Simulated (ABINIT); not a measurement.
# PbS (R3m): a self-consistent loop beyond G0W0, cycle by cycle, part 4 of 4

Wanted: G0W0 and self-consistent gaps of PbS (R3m), with the cost of the cycles.

ABINIT 10.8.3; LDA and many-body steps on it, plane waves. Known limits of the many-body steps: not at the basis limit; model gap, bands may invert with spin-orbit coupling; mesh may overstate the screening; no spin-orbit coupling; coarse k mesh.

So far. Step 17 (QSGW, cycle 5): Against the cycle before, the gap moves by −0.045 eV.

### 19. Screening, 4×4×4 mesh, 54 bands, screening to 108.8 eV

This step: RPA screening on LDA from quasiparticle energies and orbitals, plane waves, norm-conserving pseudopotentials.

Input file run.abi:

```
acell 3*1.0 Angstrom
rprim 
  2.112661705785 1.219745804520 3.451916251808
  -2.112661705785 1.219745804520 3.451916251808
  0.000000000000 -2.439491609106 3.451916251784
ntypat 2
znucl 82 16
natom 2
typat 1 2
xred 
  0.980565780000 0.980565780000 0.980565780000
  0.475035550000 0.475035550000 0.475035550000
pp_dirpath "pseudos"
pseudos "Pb.upf, S.upf"
ecut 32
ngkpt 4 4 4
nshiftk 1
shiftk 0 0 0
kptopt 1
chksymbreak 0
istwfk *1
occopt 1
irdwfk 1
optdriver 3
nband 54
ecuteps 4
inclvkb 2
awtr 1
symchi 1
irdqps 1
gwcalctyp 28
nqptdm 12
qptdm 
  0.2500000000 0.0000000000 0.0000000000
  0.5000000000 0.0000000000 0.0000000000
  0.2500000000 0.2500000000 0.0000000000
  0.5000000000 0.2500000000 0.0000000000
  -0.2500000000 0.2500000000 0.0000000000
  0.5000000000 0.5000000000 0.0000000000
  0.2500000000 0.2500000000 0.2500000000
  0.5000000000 0.2500000000 0.2500000000
  -0.2500000000 0.2500000000 0.2500000000
  0.5000000000 0.5000000000 0.2500000000
  -0.2500000000 0.5000000000 0.2500000000
  0.5000000000 0.5000000000 0.5000000000
indata_prefix "in"
outdata_prefix "out"
tmpdata_prefix "tmp"
```

Input file mrgscr.stdin:

```
2
merged
q0_SCR
out_SCR
1
```

Command:

```bash
> OMP_NUM_THREADS=1 mpirun -n 8 abinit run.abi > log; mrgscr < mrgscr.stdin
```

Numbers of over 12 decimals in the logs are rounded to 6 here.

What it wrote:

```text
.Version 10.8.3 of ABINIT. v10.8.2 released Aug 2026.

 Symmetries : space group R3 m (#160); Bravais hR (rhombohedral)
[... echo of the input left out ...]
== DATASET  1 ==================================================================
-   mpi_nproc: 8, omp_nthreads: 1 (-1 if OMP is not activated)

--- !DatasetInfo
iteration_state: {dtset: 1, }
dimensions: {natom: 2, nkpt: 13, mband: 54, nsppol: 1, nspinor: 1, nspden: 1, mpw: 3138, }
cutoff_energies: {ecut:  32.0, pawecutdg:  -1.0, }
[...]
q-point number  1        q = ( 0.250000, 0.000000, 0.000000) [r.l.u.]
--------------------------------------------------------------------------------
[... chi0 elements left out ...]
  Average fulfillment of the sum rule on Im[epsilon] for q-point    2 :     70.49  [%]

--------------------------------------------------------------------------------
  q-point number  2        q = ( 0.500000, 0.000000, 0.000000) [r.l.u.]
--------------------------------------------------------------------------------
[... chi0 elements left out ...]
  Average fulfillment of the sum rule on Im[epsilon] for q-point    3 :     61.55  [%]

 [... 10 further q-points ...]
```

Run time: 27 s. Hardware: 8 MPI ranks of Arm Neoverse N1, shared host; peak memory 1.2 GiB.

This step gave:

```
plasma frequency                    : 26.90 eV
plane waves in the screening matrix : 137
```

This screening reads the quasiparticle levels of the cycle before.

### 20. QSGW, cycle 6

This step: QSGW on LDA, plane waves, norm-conserving pseudopotentials.

run.abi, as its differences from that of step 19:

```diff
@@ -23,12 +23,10 @@
 irdwfk 1
-optdriver 3
+optdriver 4
 nband 54
-ecuteps 4
-inclvkb 2
-awtr 1
-symchi 1
-irdqps 1
 gwcalctyp 28
-nqptdm 12
-qptdm 
+ecutsigx 32
+symsigma 0
+nkptgw 13
+kptgw 
+  0.0000000000 0.0000000000 0.0000000000
   0.2500000000 0.0000000000 0.0000000000
@@ -45,2 +43,21 @@
   0.5000000000 0.5000000000 0.5000000000
+bdgw 
+  11 21
+  11 21
+  11 21
+  11 21
+  11 21
+  11 21
+  11 21
+  11 21
+  11 21
+  11 21
+  11 21
+  11 21
+  11 21
+ecuteps 4
+irdscr 1
+ppmodel 1
+irdqps 1
+rhoqpmix 0.3
 indata_prefix "in"
```

Command:

```bash
> OMP_NUM_THREADS=1 mpirun -n 8 abinit run.abi > log
```

What it wrote:

```text
.Version 10.8.3 of ABINIT. v10.8.2 released Aug 2026.

 Symmetries : space group R3 m (#160); Bravais hR (rhombohedral)
[... echo of the input left out ...]
== DATASET  1 ==================================================================
-   mpi_nproc: 8, omp_nthreads: 1 (-1 if OMP is not activated)

--- !DatasetInfo
iteration_state: {dtset: 1, }
dimensions: {natom: 2, nkpt: 13, mband: 54, nsppol: 1, nspinor: 1, nspden: 1, mpw: 3138, }
cutoff_energies: {ecut:  32.0, pawecutdg:  -1.0, }
[...]
.  kptgw no:  3; Maximum DeltaE = (  -0.011   0.000) for band index:  8
[...]
.  kptgw no: 12; Maximum DeltaE = (   0.011  -0.003) for band index: 11
.  kptgw no: 13; Maximum DeltaE = (  -0.010  -0.004) for band index:  8

== END DATASET(S) ==============================================================
================================================================================

 -outvars: echo values of variables after computation  --------
           etotal      0.0000000000E+00
            nband          54
             nkpt          13
          spgroup         160
 [... the other variables as echoed above ...]

 Calculation completed.
```

It took 2.4 min on 8 MPI ranks; peak memory 2.8 GiB; 19 min of CPU time.

Numbers from this step:

- quasiparticle gap on the mesh: 0.7090 eV
- gap of the density functional on the mesh: 0.3282 eV
- k of the valence top: 0.5, 0, 0
- k of the conduction bottom: 0.5, 0, 0
- least direct quasiparticle gap on the computed points: 0.7090 eV

Against the cycle before, the gap moves by −0.012 eV.

### 21. Side by side

Times are wall times on 8 MPI ranks of Arm Neoverse N1, shared host, good to a factor of about two. A run's time includes the screening step that it read.

| run | mesh | bands | screening cutoff (eV) | DFT gap (eV) | gap on the mesh (eV) | direct (eV) | ε∞ used | time |
| --- | --- | --- | --- | --- | --- | --- | --- | --- |
| G0W0 | 4×4×4 | 54 | 108.8 | 0.328 | 0.637 | 0.637 | 71.09 | 35 s |
| QSGW, cycle 1 | 4×4×4 | 54 | 108.8 | 0.328 | 0.689 | 0.689 | 71.09 | 2.9 min |
| QSGW, cycle 2 | 4×4×4 | 54 | 108.8 | 0.328 | 0.863 | 0.863 | 34.22 | 3 min |
| QSGW, cycle 3 | 4×4×4 | 54 | 108.8 | 0.328 | 0.833 | 0.833 | 31.35 | 2.9 min |
| QSGW, cycle 4 | 4×4×4 | 54 | 108.8 | 0.328 | 0.766 | 0.766 | 31.83 | 2.9 min |
| QSGW, cycle 5 | 4×4×4 | 54 | 108.8 | 0.328 | 0.721 | 0.721 | 33.05 | 2.9 min |
| QSGW, cycle 6 | 4×4×4 | 54 | 108.8 | 0.328 | 0.709 | 0.709 | 33.91 | 3 min |

### 22. Results

* G0W0: 0.637 eV
* QSGW, cycle 1: 0.689 eV
* QSGW, cycle 2: 0.863 eV
* QSGW, cycle 3: 0.833 eV
* QSGW, cycle 4: 0.766 eV
* QSGW, cycle 5: 0.721 eV
* QSGW, cycle 6: 0.709 eV
* known limits: not at the basis limit; model gap, bands may invert with spin-orbit coupling; mesh may overstate the screening; no spin-orbit coupling; coarse k mesh

What this shows: Only the bands that the input lists are updated; the others, empty or deep, keep the functional's energies or take a rigid shift. QSGW ends at 0.71 eV, +0.07 eV from G0W0, after 6 cycles that took 17 min beside the first screening; the last moved the gap by 0.012 eV. Bands and cutoff are finite, so the gap is not at the basis limit. The miss can reach some tenths of an eV and take either sign; the mesh is an error of its own. The 4×4×4 mesh is coarse for this cell, which bears on the long-range parts of exchange and screening. Where an edge is built on 6p states of lead, bismuth or thallium, scalar-relativistic gaps usually stand too wide, by a few tenths to over one eV. With atoms this heavy and so narrow a gap, spin-orbit coupling can invert the bands. These scalar-relativistic gaps are then model values, not to be set against experiment, and a spin-orbit change taken from DFT can't simply be added. The RPA ε∞ on this mesh reaches over 25; with a narrow direct gap a coarse mesh can overstate it, and the correction is then too small. In the updated screening the q = 0 part is built from Kohn-Sham bands under a rigid shift, the other q from the quasiparticle levels.

[Paths, hosts, dates, memory and timing lines, banners, echoed tables and standing remarks are left out of the program output.]

[Logs are printed without paths, hosts, clocks, repeated set-up lines and the standing remarks that a program may print on its own settings, such as how far it seeks lower states.]

[Runs of the session that timed out or met a known fault of the program may be left out.]

[Hosts, paths, dates, database ids (printed as entryN), source tags and the programs' standing remarks are cut or masked in the printed files.]

[G0W0 gaps are taken among the corrected bands and points alone; a level outside them can change the order at an edge.]

[Where the unnamed code stands beside ABINIT at settings called matched, ABINIT's density can come from a denser mesh and the files from another edition; pairs whose starting gaps differed by over 0.03 eV were left out, so agreement reads better than it is.]
